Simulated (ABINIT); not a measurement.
# Quasiparticle gap of FeS2 (Marcasite) in ABINIT

How does a plane-wave GW calculation on FeS2 (Marcasite) run from the first input to the gap?

Method: PBE and many-body steps on it, plane waves, in ABINIT 10.8.3.

The database entry behind the starting cell differs from later determinations by our own check (an axis about 0.6 % short against later determinations), so it need not match the best structure at ambient conditions.

## (1) The structure

The structure is orthorhombic, space group Pnnm (No. 58). The conventional cell has a = 4.440 Å, b = 5.390 Å, c = 3.370 Å, α = 90.00°, β = 90.00°, γ = 90.00°. Nearest to Fe lie 6 S at 2.21 to 2.24 Å. Nearest to S lie 3 Fe at 2.21 to 2.24 Å and 1 S at 2.25 Å. Farther neighbours and most contacts between anions are not listed.

The cell and positions come from the Crystallography Open Database and are kept as given unless a step says otherwise.

## (2) Ground state

This step: ABINIT 10.8.3; DFT, PBE, plane waves, norm-conserving pseudopotentials.

The ground-state density comes first.

The input, run.abi:

```
acell 3*1.0 Angstrom
rprim 
  4.440000000000 0.000000000000 0.000000000000
  0.000000000000 5.390000000000 0.000000000000
  0.000000000000 0.000000000000 3.370000000000
ntypat 2
znucl 26 16
natom 6
typat 1 1 2 2 2 2
xred 
  0.000000000000 0.000000000000 0.000000000000
  0.500000000000 0.500000000000 0.500000000000
  0.203000000000 0.375000000000 0.000000000000
  0.297000000000 0.875000000000 0.500000000000
  0.797000000000 0.625000000000 0.000000000000
  0.703000000000 0.125000000000 0.500000000000
pp_dirpath "pseudos"
pseudos "Fe.upf, S.upf"
ecut 41
ngkpt 6 4 6
nshiftk 1
shiftk 0 0 0
kptopt 1
chksymbreak 0
nband 35
occopt 1
tolvrs 1e-10
nstep 60
prtwf 0
optforces 0
optstress 0
indata_prefix "in"
outdata_prefix "out"
tmpdata_prefix "tmp"
```

Launch:

```sh
OMP_NUM_THREADS=1 mpirun -n 8 abinit run.abi > log
```

Numbers of over 12 decimals in the logs are rounded to 6 here.

What it wrote:

```text
.Version 10.8.3 of ABINIT. v10.8.2 released Aug 2026.

 Symmetries : space group Pn n m (# 58); Bravais oP (primitive ortho.)
================================================================================
 Values of the parameters that define the memory need of the present run
     intxc =       0    ionmov =       0      iscf =       7    lmnmax =       6
     lnmax =       6     mgfft =      60  mpssoang =       3    mqgrid =    3001
     natom =       6  nloc_mem =       1    nspden =       1   nspinor =       1
    nsppol =       1      nsym =       8    n1xccc =    2501    ntypat =       2
    occopt =       1   xclevel =       2
-    mband =          35        mffmem =           1         mkmem =           6
       mpw =        6844          nfft =      120000          nkpt =          48
================================================================================
  Rough estimation (10% accuracy) of disk space for files :
================================================================================

--------------------------------------------------------------------------------
------------- Echo of variables that govern the present computation ------------
--------------------------------------------------------------------------------
 -outvars: echo values of preprocessed input variables --------
            acell      1.8897261259E+00  1.8897261259E+00  1.8897261259E+00 Bohr

      chksymbreak           0
             ecut      4.10000000E+01 Hartree
-          fftalg         312

              ixc     -101130
              kpt      0.00000000E+00  0.00000000E+00  0.00000000E+00
                       1.66666667E-01  0.00000000E+00  0.00000000E+00
                       3.33333333E-01  0.00000000E+00  0.00000000E+00
                       5.00000000E-01  0.00000000E+00  0.00000000E+00
                       0.00000000E+00  2.50000000E-01  0.00000000E+00
                       1.66666667E-01  2.50000000E-01  0.00000000E+00
                       3.33333333E-01  2.50000000E-01  0.00000000E+00
                       5.00000000E-01  2.50000000E-01  0.00000000E+00
                       0.00000000E+00  5.00000000E-01  0.00000000E+00
   [... 37 further rows ...]
                       3.33333333E-01  5.00000000E-01  5.00000000E-01
                       5.00000000E-01  5.00000000E-01  5.00000000E-01
         kptrlatt        6    0    0      0    4    0      0    0    6
          kptrlen      3.82102623E+01
P           mkmem           6
            natom           6
            nband          35
            ngfft          50      60      40
             nkpt          48
            nstep          60
             nsym           8
           ntypat           2
              occ      2.000000  2.000000  2.000000  2.000000  2.000000  2.000000
                       2.000000  2.000000  2.000000  2.000000  2.000000  2.000000
                       2.000000  2.000000  2.000000  2.000000  2.000000  2.000000
                       2.000000  2.000000  2.000000  2.000000  2.000000  2.000000
                       2.000000  2.000000  2.000000  2.000000  0.000000  0.000000
                       0.000000  0.000000  0.000000  0.000000  0.000000
        optforces           0
        optstress           0
            prtwf           0
            rprim      4.4400000000E+00  0.0000000000E+00  0.0000000000E+00
[...]
spgroup          58

           tolvrs      1.00000000E-10

             xred      0.0000000000E+00  0.0000000000E+00  0.0000000000E+00
[...]
znucl       26.00000   16.00000

================================================================================

 chkinp: Checking input parameters for consistency.

================================================================================
== DATASET  1 ==================================================================
-   mpi_nproc: 8, omp_nthreads: 1 (-1 if OMP is not activated)

--- !DatasetInfo
iteration_state: {dtset: 1, }
dimensions: {natom: 6, nkpt: 48, mband: 35, nsppol: 1, nspinor: 1, nspden: 1, mpw: 6844, }
cutoff_energies: {ecut:  41.0, pawecutdg:  -1.0, }
electrons: {nelect:   5.60000000E+01, charge:   0.00000000E+00, occopt:   1.00000000E+00, tsmear:   1.00000000E-02, }

 Real(R)+Recip(G) space primitive vectors, cartesian coordinates (Bohr,Bohr^-1):
 R(1)=  8.3903840  0.0000000  0.0000000  G(1)=  0.1191841  0.0000000  0.0000000
 R(2)=  0.0000000 10.1856238  0.0000000  G(2)=  0.0000000  0.0981776  0.0000000
 R(3)=  0.0000000  0.0000000  6.3683770  G(3)=  0.0000000  0.0000000  0.1570259
 Unit cell volume ucvol=  5.4424975E+02 bohr^3
 Angles (23,13,12)=  9.00000000E+01  9.00000000E+01  9.00000000E+01 degrees

 getcut: wavevector=  0.0000  0.0000  0.0000  ngfft=  50  60  40
         ecut(hartree)=     41.000   => boxcut(ratio)=   2.04365

--- Pseudopotential description ------------------------------------------------
- Fe Generated using ONCVPSP code by D. R. Hamann
- 26.00000  16.00000  171031                  znucl, zion, pspdat
12 -101130 2 -1 1426                          pspcod,pspxc,lmax,lloc,mmax
     nproj     2     2     2
  pspatm : epsatm=   15.00261711
         --- l  ekb(1:nproj) -->
[...]
pspatm: atomic psp has been read  and splines computed

- S Generated using ONCVPSP code by D. R. Hamann
- 16.00000   6.00000  171031                  znucl, zion, pspdat
12 -101130 2 -1 1146                          pspcod,pspxc,lmax,lloc,mmax
     nproj     2     2     2
  pspatm : epsatm=    9.01821529
         --- l  ekb(1:nproj) -->
[...]
pspatm: atomic psp has been read  and splines computed

   3.70037334E+03                                ecore*ucvol(ha*bohr**3)
--------------------------------------------------------------------------------

_setup2: Arith. and geom. avg. npw (full set) are    6825.021    6825.012

================================================================================

--- !BeginCycle
iteration_state: {dtset: 1, }
solver: {iscf: 7, nstep: 60, nline: 4, wfoptalg: 0, }
tolerances: {tolvrs: 1.00E-10, }

     iter   Etot(hartree)      deltaE(h)  residm     vres2
 ETOT  1  -293.48428608003    -2.935E+02 1.967E-01 1.346E+03
 ETOT  2  -285.06602034907     8.418E+00 4.930E-02 3.920E+04
 ETOT  3  -293.26461067840    -8.199E+00 2.028E-02 6.731E+03
 ETOT  4  -293.43050532243    -1.659E-01 5.024E-03 6.105E+03
 ETOT  5  -293.94081141213    -5.103E-01 1.952E-03 3.848E+03
 ETOT  6  -294.92158011973    -9.808E-01 4.064E-03 2.449E+01
 ETOT  7  -294.92978984167    -8.210E-03 9.414E-04 4.320E+00
 ETOT  8  -294.92963032270     1.595E-04 1.179E-03 4.487E+00
 ETOT  9  -294.93049060899    -8.603E-04 8.554E-04 3.338E-02
 ETOT 10  -294.93049803444    -7.425E-06 1.052E-03 2.363E-02
 ETOT 11  -294.93050392263    -5.888E-06 6.071E-04 9.450E-04
 ETOT 12  -294.93050429695    -3.743E-07 5.612E-04 8.148E-06
 ETOT 13  -294.93050430031    -3.364E-09 2.729E-04 3.979E-07
 ETOT 14  -294.93050430038    -7.014E-11 2.274E-04 1.888E-07
 ETOT 15  -294.93050430046    -7.907E-11 9.932E-05 1.111E-08
 ETOT 16  -294.93050430046    -5.684E-14 1.174E-04 2.588E-10
 ETOT 17  -294.93050430046     4.206E-12 5.097E-05 9.182E-12

 At SCF step   17       vres2   =  9.18E-12 < tolvrs=  1.00E-10 =>converged.

--- !ResultsGS
iteration_state: {dtset: 1, }
comment   : Summary of ground state results
lattice_vectors:
- [  8.3903840,   0.0000000,   0.0000000, ]
- [  0.0000000,  10.1856238,   0.0000000, ]
- [  0.0000000,   0.0000000,   6.3683770, ]
lattice_lengths: [   8.39038,   10.18562,    6.36838, ]
lattice_angles: [ 90.000,  90.000,  90.000, ] # degrees, (23, 13, 12)
lattice_volume:   5.4424975E+02
convergence: {deltae:  4.206E-12, res2:  9.182E-12, residm:  5.097E-05, diffor:  0.000E+00, }
etotal    :  -2.94930504E+02
entropy   :   0.00000000E+00
fermie    :   3.46445869E-01
cartesian_stress_tensor: null
pressure_GPa: null
xred      :
- [  0.0000E+00,   0.0000E+00,   0.0000E+00, Fe]
- [  5.0000E-01,   5.0000E-01,   5.0000E-01, Fe]
- [  2.0300E-01,   3.7500E-01,   0.0000E+00,  S]
- [  2.9700E-01,   8.7500E-01,   5.0000E-01,  S]
- [  7.9700E-01,   6.2500E-01,   0.0000E+00,  S]
- [  7.0300E-01,   1.2500E-01,   5.0000E-01,  S]
cartesian_forces: null
force_length_stats: {min: null, max: null, mean: null, }

 Integrated electronic density in atomic spheres:
 ------------------------------------------------
 Atom  Sphere_radius  Integrated_density
[...]
================================================================================

 ----iterations are completed or convergence reached----

 Mean square residual over all n,k,spin=   11.022E-08; max=  50.972E-06
 reduced coordinates (array xred) for    6 atoms
[...]
0.203000000000      0.375000000000      0.000000000000
       0.297000000000      0.875000000000      0.500000000000
       0.797000000000      0.625000000000      0.000000000000
       0.703000000000      0.125000000000      0.500000000000
 rms dE/dt=  0.0000E+00; max dE/dt=  0.0000E+00; dE/dt below (all hartree)
    1       0.000000000000      0.000000000000      0.000000000000
    2       0.000000000000      0.000000000000      0.000000000000
    3       0.000000000000      0.000000000000      0.000000000000
    4       0.000000000000      0.000000000000      0.000000000000
    5       0.000000000000      0.000000000000      0.000000000000
    6       0.000000000000      0.000000000000      0.000000000000

 cartesian coordinates (angstrom) at end:
    1      0.000000     0.000000     0.000000
    2      2.220000     2.695000     1.685000
    3      0.901320     2.021250     0.000000
    4      1.318680     4.716250     1.685000
    5      3.538680     3.368750     0.000000
    6      3.121320     0.673750     1.685000
 length scales=  1.889726125908  1.889726125908  1.889726125908 bohr
              =  1.000000000000  1.000000000000  1.000000000000 angstroms
 prteigrs : about to open file out_EIG
 Fermi (or HOMO) energy (hartree) =   0.34645   Average Vxc (hartree)=  -0.44372
 Eigenvalues (hartree) for nkpt=  48  k points:
 kpt#   1, nband= 35, wtk=  0.00694, kpt=  0.0000  0.0000  0.0000 (reduced coord)
  -2.83737   -2.83736   -1.59501   -1.59497   -1.59034   -1.59033   -1.58832   -1.58829
  -0.27209   -0.18360   -0.11624   -0.08935    0.06389    0.11810    0.14144    0.16278
   0.19123    0.19608    0.20810    0.21358    0.22006    0.29362    0.29392    0.30449
   0.31083    0.31753    0.31890    0.32806    0.38899    0.39869    0.44483    0.45950
   0.46966    0.48453    0.54175
 prteigrs : prtvol=0 or 1, do not print more k-points.

--- !EnergyTerms
iteration_state     : {dtset: 1, }
comment             : Components of total free energy in Hartree
kinetic             :  1.30601166799595E+02
hartree             :  9.39314688186918E+01
xc                  : -4.83963493339004E+01
Ewald energy        : -1.82980126875910E+02
psp_core            :  6.79903544572111E+00
local_psp           : -2.87213764186826E+02
non_local_psp       : -7.67193496782543E+00
total_energy        : -2.94930504300455E+02
total_energy_eV     : -8.02546786824164E+03
band_energy         : -2.44693441993911E+01

== END DATASET(S) ==============================================================
================================================================================

 -outvars: echo values of variables after computation  --------
           etotal     -2.9493050430E+02
            nband          35
             nkpt          48
          spgroup          58
 [... the other variables as echoed above ...]

 Calculation completed.
```

Wall time 92 s (8 MPI ranks of Intel Xeon Platinum 8488C (Sapphire Rapids), shared host); peak memory 0.9 GiB; 12 min of CPU time.

Numbers from this step:

- total energy: -8025.4679 eV
- gap: 0.8365 eV
- k of the valence top: 0.3333, 0, 0.1667
- k of the conduction bottom: 0, 0.5, 0.5
- least direct gap: 1.128 eV

The gap is indirect, with the least direct gap 0.29 eV higher.

(Part 1 of 3 ends here.)

[Paths, hosts, dates, memory and timing lines, banners, echoed tables and standing remarks are left out of the program output.]

[Logs are printed without paths, hosts, clocks, repeated set-up lines and the standing remarks that a program may print on its own settings, such as how far it seeks lower states.]

[Runs of the session that timed out or met a known fault of the program may be left out.]

[Hosts, paths, dates, database ids (printed as entryN), source tags and the programs' standing remarks are cut or masked in the printed files.]

[G0W0 gaps are taken among the corrected bands and points alone; a level outside them can change the order at an edge.]

[Where the unnamed code stands beside ABINIT at settings called matched, ABINIT's density can come from a denser mesh and the files from another edition; pairs whose starting gaps differed by over 0.03 eV were left out, so agreement reads better than it is.]
